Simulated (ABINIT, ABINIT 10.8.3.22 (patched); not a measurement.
# A GW run on Ca2Pb (Fm-3m) in ABINIT, with inputs changed

Aim: change inputs of a GW run on Ca2Pb (Fm-3m) and see what moves.

Method: LDA and many-body steps on it, plane waves, in ABINIT 10.8.3.22 (patched build).

Report form: the programs' logs are mostly left out.

## (1) The structure

The structure is cubic, space group Fm-3m (No. 225). The conventional cell has a = 7.603 Å, b = 7.603 Å, c = 7.603 Å, α = 90.00°, β = 90.00°, γ = 90.00°. Ca has 4 Pb at 3.29 Å nearest. Pb has 8 Ca at 3.29 Å nearest. Farther neighbours are not listed.

The cell and positions are those that the Materials Project relaxed with its own functionals (PBE, PBE+U or r2SCAN), kept fixed. Spin-orbit coupling is left out unless a step names it.

## (2) Screening, 2×2×2 mesh, 99 bands, screening to 122.5 eV

This step: ABINIT 10.8.3.22 (patched build); RPA screening on LDA, plane waves, norm-conserving pseudopotentials.

The RPA dielectric matrix is built and inverted for each q.

Contents of run.abi:

```
acell 3*1.0 Angstrom
rprim 
  0.000000000000 3.801573480000 3.801573480000
  3.801573480000 0.000000000000 3.801573480000
  3.801573480000 3.801573480000 0.000000000000
ntypat 2
znucl 20 82
natom 3
typat 1 1 2
xred 
  0.750000000000 0.750000000000 0.750000000000
  0.250000000000 0.250000000000 0.250000000000
  0.000000000000 0.000000000000 0.000000000000
pp_dirpath "pseudos"
pseudos "Ca.upf, Pb.upf"
ecut 30
ngkpt 2 2 2
nshiftk 1
shiftk 0 0 0
kptopt 1
chksymbreak 0
istwfk *1
occopt 1
irdwfk 1
optdriver 3
nband 99
ecuteps 4.5
inclvkb 2
awtr 1
symchi 1
indata_prefix "in"
outdata_prefix "out"
tmpdata_prefix "tmp"
```

Run with:

```bash
$ abinit run.abi > log
```

Elapsed: 29 s, on 1 MPI rank of Intel Xeon Platinum 8375C at 2.90GHz (Ice Lake), shared host; peak memory 0.34 GiB.

This step gave:

```yaml
eps_infinity_with_local_fields_on_this_mesh_along_the_program_s_q_direction: 56.93
the_same_without_local_fields: 74.35
plasma_frequency: 20.66 eV
plane_waves_in_the_screening_matrix: 331
```

Local fields lower ε∞ by 23 %. On a Γ-centred mesh this coarse the value itself is usually too large, while a short band sum pulls it down.

## (3) Base

The self-energy is evaluated for the states that the input lists, and the levels follow from it, in one-shot runs by the linearised quasiparticle equation.

This step: G0W0 on LDA, plane waves, norm-conserving pseudopotentials.

Changes to run.abi since step 2:

```diff
@@ -24,8 +24,19 @@
 irdwfk 1
-optdriver 3
+optdriver 4
 nband 99
+gwcalctyp 0
+ecutsigx 30
+symsigma 1
+nkptgw 3
+kptgw 
+  0.5000000000 0.0000000000 0.0000000000
+  0.5000000000 0.5000000000 0.0000000000
+  0.0000000000 0.0000000000 0.0000000000
+bdgw 
+  16 20
+  16 19
+  15 20
 ecuteps 4.5
-inclvkb 2
-awtr 1
-symchi 1
+irdscr 1
+ppmodel 1
 indata_prefix "in"
```

Run with:

```bash
$ abinit run.abi > log
```

Run time: 30 s. Hardware: 1 MPI rank; peak memory 0.37 GiB.

This step gave:

```
G0W0 gap on the points computed              : 1.219 eV
starting gap on the mesh                     : 0.6721 eV
k of the valence top                         : 0.5, 0, 0
k of the conduction bottom                   : 0.5, 0.5, 0
Z at the valence top                         : 0.779
Z at the conduction bottom                   : 0.786
least direct G0W0 gap on the computed points : 1.473 eV
```

The gap on the mesh goes from 0.67 eV to 1.22 eV, a correction of +0.55 eV.

## (4) Coulomb singularity

Changes to run.abi since step 3:

```diff
@@ -41,2 +41,3 @@
 ppmodel 1
+gw_icutcoul 0
 indata_prefix "in"
```

Run with:

```bash
$ abinit run.abi > log
```

Wall time 31 s (1 MPI rank); peak memory 0.37 GiB.

This step gave:

```yaml
g0w0_gap_on_the_points_computed: 1.220 eV
starting_gap_on_the_mesh: 0.6721 eV
k_of_the_valence_top: 0.5, 0, 0
k_of_the_conduction_bottom: 0.5, 0.5, 0
z_at_the_valence_top: 0.772
z_at_the_conduction_bottom: 0.777
least_direct_g0w0_gap_on_the_computed_points: 1.48 eV
```

Against G0W0 in ABINIT (2×2×2 mesh, 99 bands, screening to 122.5 eV, Godby-Needs plasmon pole), the gap moves by +0.001 eV.

## (5) Side by side

Times are wall times on 1 MPI rank of Intel Xeon Platinum 8375C at 2.90GHz (Ice Lake), shared host, good to a factor of about two. A run's time includes the screening step that it read.

| run | mesh | bands | screening cutoff (eV) | DFT gap (eV) | gap on the mesh (eV) | direct (eV) | ε∞ used | time |
| --- | --- | --- | --- | --- | --- | --- | --- | --- |
| base | 2×2×2 | 99 | 122.5 | 0.672 | 1.219 | 1.473 | 56.93 | 59 s |
| Coulomb singularity | 2×2×2 | 99 | 122.5 | 0.672 | 1.220 | 1.480 | 56.93 | 59 s |

## (6) Summary of results

```json
{
 "base": "1.219 eV",
 "Coulomb singularity": "1.220 eV",
 "known limits": "not at the basis limit; exchange with frozen shells missing; mesh may overstate the screening; no spin-orbit coupling; coarse k mesh"
}
```

In words: Coulomb singularity: no change against base (keys changed: gw_icutcoul). Bands and cutoff are finite, so the gap is not at the basis limit. The miss can reach some tenths of an eV and take either sign; the mesh is an error of its own. The 2×2×2 mesh is coarse for this cell, which bears on the long-range parts of exchange and screening. Where an edge is built on 6p states of lead, bismuth or thallium, scalar-relativistic gaps usually stand too wide, by a few tenths to over one eV. The norm-conserving file of at least one element keeps a d shell over frozen s and p shells of the same row. Exchange with those shells is missing from the self-energy, an error of 0.3 to 0.9 eV in cases checked, whose sign depends on which edge lies on those atoms. The RPA ε∞ on this mesh reaches over 25; with a narrow direct gap a coarse mesh can overstate it, and the correction is then too small. The many-body steps are scalar-relativistic: spin-orbit coupling is not in them.

[Paths, hosts, dates, memory and timing lines, banners, echoed tables and standing remarks are left out of the program output.]

[Logs are printed without paths, hosts, clocks, repeated set-up lines and the standing remarks that a program may print on its own settings, such as how far it seeks lower states.]

[Runs of the session that timed out or met a known fault of the program may be left out.]

[Hosts, paths, dates, database ids (printed as entryN), source tags and the programs' standing remarks are cut or masked in the printed files.]

[G0W0 gaps are taken among the corrected bands and points alone; a level outside them can change the order at an edge.]

[Where the unnamed code stands beside ABINIT at settings called matched, ABINIT's density can come from a denser mesh and the files from another edition; pairs whose starting gaps differed by over 0.03 eV were left out, so agreement reads better than it is.]
